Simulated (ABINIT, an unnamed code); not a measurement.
# Excitons of SrAlSiH (P3m1) on ever denser meshes, part 3 of 3

How far does the k mesh set the exciton binding of SrAlSiH (P3m1)?

ABINIT 10.8.3 and the unnamed code; LDA and many-body steps on it, plane waves. Known limits of the many-body steps: not at the basis limit; no spin-orbit coupling; coarse k mesh; bindings not settled in the k mesh.

So far. Step 12 (Empty states on the mesh, 6×6×4 mesh, 25 bands): On this mesh the gap is 0.601 eV.

## 14. Negative scissors

Level of this step: Bethe-Salpeter equation on LDA with a scissors shift, plane waves, norm-conserving pseudopotentials (ABINIT).

File run.abi:

```
acell 3*1.0 Angstrom
rprim 
  4.229390707967 0.000000000008 0.000000000000
  -2.114695353990 3.662759795625 0.000000000000
  0.000000000000 0.000000000000 4.964784000000
ntypat 4
znucl 38 13 14 1
natom 4
typat 1 2 3 4
xred 
  0.000000000000 0.000000000000 0.000185000000
  0.666666666667 0.333333333333 0.460426000000
  0.333333333333 0.666666666667 0.554735000000
  0.666666666667 0.333333333333 0.107654000000
pp_dirpath "pseudos"
pseudos "Sr.upf, Al.upf, Si.upf, H.upf"
ecut 31
ngkpt 3 3 2
nshiftk 1
shiftk 0 0 0
kptopt 1
chksymbreak 0
istwfk *1
occopt 1
irdwfk 1
optdriver 99
bs_calctype 1
mbpt_sciss -3.0 eV
bs_loband 7
nband 14
bs_exchange_term 1
bs_coulomb_term 11
bs_coupling 0
bs_algorithm 1
bs_freq_mesh 0 2 0.05 eV
zcut 0.15 eV
ecuteps 4
ecutwfn 15.5
inclvkb 2
irdscr 1
indata_prefix "in"
outdata_prefix "out"
tmpdata_prefix "tmp"
```

The run is started by

```bash
$ OMP_NUM_THREADS=1 mpirun -n 4 abinit run.abi > log
```

Numbers of over 12 decimals in the logs are rounded to 6 here.

What it wrote:

```text
.Version 10.8.3 of ABINIT. v10.8.2 released Aug 2026.

 Symmetries : space group P3 m 1 (#156); Bravais hP (primitive hexag.)
================================================================================
 Values of the parameters that define the memory need of the present run
     intxc =       0    ionmov =       0      iscf =       7    lmnmax =       6
     lnmax =       6     mgfft =      36  mpssoang =       3    mqgrid =    3001
     natom =       4  nloc_mem =       1    nspden =       1   nspinor =       1
    nsppol =       1      nsym =       6    n1xccc =    2501    ntypat =       4
    occopt =       1   xclevel =       1
-    mband =          14        mffmem =           1         mkmem =           2
       mpw =        1542          nfft =       32400          nkpt =           6
================================================================================
  Rough estimation (10% accuracy) of disk space for files :
================================================================================

--------------------------------------------------------------------------------
------------- Echo of variables that govern the present computation ------------
--------------------------------------------------------------------------------
 -outvars: echo values of preprocessed input variables --------
            acell      1.8897261259E+00  1.8897261259E+00  1.8897261259E+00 Bohr

     bs_algorithm           1
     bs_freq_mesh      0.00000000E+00  7.34986444E-02  1.83746611E-03 Hartree
        bs_loband           7
      chksymbreak           0
             ecut      1.55000000E+01 Hartree
          ecuteps      4.00000000E+00 Hartree
          ecutwfn      1.55000000E+01 Hartree
-          fftalg         312
           irdscr           1
[...]
q = (  0.000000  1.101609  0.000000) [r.l.u.]
 q = (  0.000000  0.000000  1.493205) [r.l.u.]
 q = (  1.272028 -0.636014  0.000000) [r.l.u.]
 q = (  0.000000  1.101609  0.000000) [r.l.u.]
 q = (  0.000000  0.000000  1.493205) [r.l.u.]
 Number of electrons calculated from density =   17.9966; Expected =   18.0000
 average of density, n =  0.034674
 r_s =    1.9024
 omega_plasma =   17.9622 [eV]

. Writing resonant excitonic Hamiltonian on file out_BSR; file size=   0.00 [Gb].
 Direct diagonalization of the resonant excitonic Hamiltonian, Matrix size= 270
. Using LAPACK sequential version.
 Excitonic eigenvalues in eV up to n=   32
 -21.65159 -16.11230 -15.26239 -13.36004 -12.97859 -10.87840 -10.46151  -9.17956
  -8.47332  -7.79111  -7.22131  -6.75467  -6.42756  -6.14904  -5.97254  -5.42749
  -5.20665  -4.75125  -4.46511  -3.79380  -3.27695  -2.82012  -2.41355  -2.09582
  -1.93122  -1.36834  -1.11143  -1.02016  -0.88216  -0.70018  -0.54217  -0.33026

 First excitonic eigenvalue=  -21.65 [eV]
 Last  excitonic eigenvalue=   25.77 [eV]

 GW  direct gap       0.00  0.00 [eV]
 EXC direct gap       0.00  0.00 [eV]
 EXC binding energy  -0.00  0.00 [eV]

 Excitonic eigenvalues up to the GW energy gap [eV]

 Macroscopic dielectric function:
 omega [eV] <KS_RPA_nlf>  <GW_RPA_nlf>  <BSE>
   0.0000  24.5251   0.0000 -31.7956   0.0000  39.0852   0.0000
   0.0500  24.5360   0.0665 -28.5645  -5.9269  39.2655   0.9494
   0.1000  24.5686   0.1335 -23.6320  -6.2224  39.9975   2.0140
[...]
0.4000  25.2442   0.5715 -28.2974  -4.9477  42.1215  17.2238
   0.4500  25.4439   0.6557 -30.7980  -5.7104  42.2126  20.5871

 Writing KS-RPA macroscopic dielectric function without local fields to file: out_RPA_NLF_MDF
 Writing GW-RPA macroscopic dielectric function without local fields to file: out_GW_NLF_MDF
 Writing EXC Macroscopic dielectric function to file: out_EXC_MDF

--- !ERROR
message: |
    The integral of the imaginary of dielectric function is negative !!!

--- !ERROR
message: |
    The integral of the imaginary of dielectric function is negative !!!

--- from the log ---
The integral of the imaginary of dielectric function is negative !!!
```

Hardware: 4 MPI ranks of Arm Neoverse V2, shared host.

The run stopped with an error.

The program's words: The integral of the imaginary of dielectric function is negative !!!

The fault put into this input: negative scissors.

## 15. The runs together

```tsv
run	mesh	transitions	broadening (eV)	direct gap (eV)	lowest state (eV)	binding (eV)	mesh cell's term (eV)	tallest peak (eV)	height
excitons	3×3×2	648	0.15	2.260	2.120	0.140	0.172	2.40	93.3
triplet (no exchange term)	3×3×2	324	0.15	2.260	2.075	0.185	0.172	-	-
beyond Tamm-Dancoff	3×3×2	324	0.15	2.260	2.120	0.140	0.172	2.40	89.0
model screening	3×3×2	648	0.15	2.260	-	-	0.266	2.35	86.6
denser, shifted k mesh (3×3×4)	3×3×4	1152	0.15	1.854	-	-	0.211	2.90	29.9
denser, shifted k mesh (6×6×4)	6×6×4	5184	0.15	1.808	-	-	0.133	2.80	28.7
```

## 16. Results

```json
{
 "excitons": "lowest state 2.120 eV (not settled in the k mesh)",
 "triplet (no exchange term)": "lowest state 2.075 eV (not settled in the k mesh)",
 "beyond Tamm-Dancoff": "lowest state 2.120 eV (not settled in the k mesh)",
 "model screening": "tallest peak 2.4 eV",
 "denser, shifted k mesh (3×3×4)": "tallest peak 2.9 eV",
 "denser, shifted k mesh (6×6×4)": "tallest peak 2.8 eV"
}
```

In words: On the 3×3×2 mesh the lowest exciton lies at 2.120 eV, 0.140 eV below the direct gap; one cell of the mesh carries a screened Coulomb term of 0.17 eV by a cubic estimate, rough for this lattice, so this binding is not shown settled. Triplet (no exchange term), against «excitons (3×3×2)»: the lowest state moves by −0.045 eV (keys changed: bs_loband, nband, bs_exchange_term and bs_freq_mesh). Triplets are dark. Beyond Tamm-Dancoff, against «excitons (3×3×2)»: the lowest state stays within 0.01 eV (keys changed: bs_loband, nband, bs_coupling and bs_freq_mesh). Model screening, against «excitons (3×3×2)»: the tallest peak goes from 2.40 eV to 2.35 eV (keys changed: bs_coulomb_term, bs_algorithm, irdscr, mdf_epsinf, irdden, bs_haydock_niter and bs_haydock_tol). Denser, shifted k mesh (3×3×4), against «model screening (3×3×2)»: the tallest peak goes from 2.35 eV to 2.90 eV (keys changed: ngkpt, shiftk, kptopt, nband, ecuteps and the band window). Denser, shifted k mesh (6×6×4), against «denser, shifted k mesh (3×3×4)»: the tallest peak goes from 2.90 eV to 2.80 eV (keys changed: ngkpt, nband and the band window). For «beyond Tamm-Dancoff» the program prints the energy to 0.01 eV alone, so further digits and smaller shifts mean nothing. A rigid shift treats all transitions alike. In the G0W0 table the openings from the upper filled bands to the empty bands at the same k run from +0.45 to +0.79 eV (median +0.60), where the shift is +0.54 eV, so peaks stand off by such differences. Lines within a few meV of each other can be one level split by numerical noise, or distinct levels. Screening is static and electronic alone, and only transitions inside the band window count. The 3×3×2 mesh is coarse for this cell, which bears on the long-range parts of exchange and screening. The many-body steps are scalar-relativistic: spin-orbit coupling is not in them.

[Paths, hosts, dates, memory and timing lines, banners, echoed tables and standing remarks are left out of the program output.]

[Logs are printed without paths, hosts, clocks, repeated set-up lines and the standing remarks that a program may print on its own settings, such as how far it seeks lower states.]

[Runs of the session that timed out or met a known fault of the program may be left out.]

[Hosts, paths, dates, database ids (printed as entryN), source tags and the programs' standing remarks are cut or masked in the printed files.]

[G0W0 gaps are taken among the corrected bands and points alone; a level outside them can change the order at an edge.]

[Where the unnamed code stands beside ABINIT at settings called matched, ABINIT's density can come from a denser mesh and the files from another edition; pairs whose starting gaps differed by over 0.03 eV were left out, so agreement reads better than it is.]
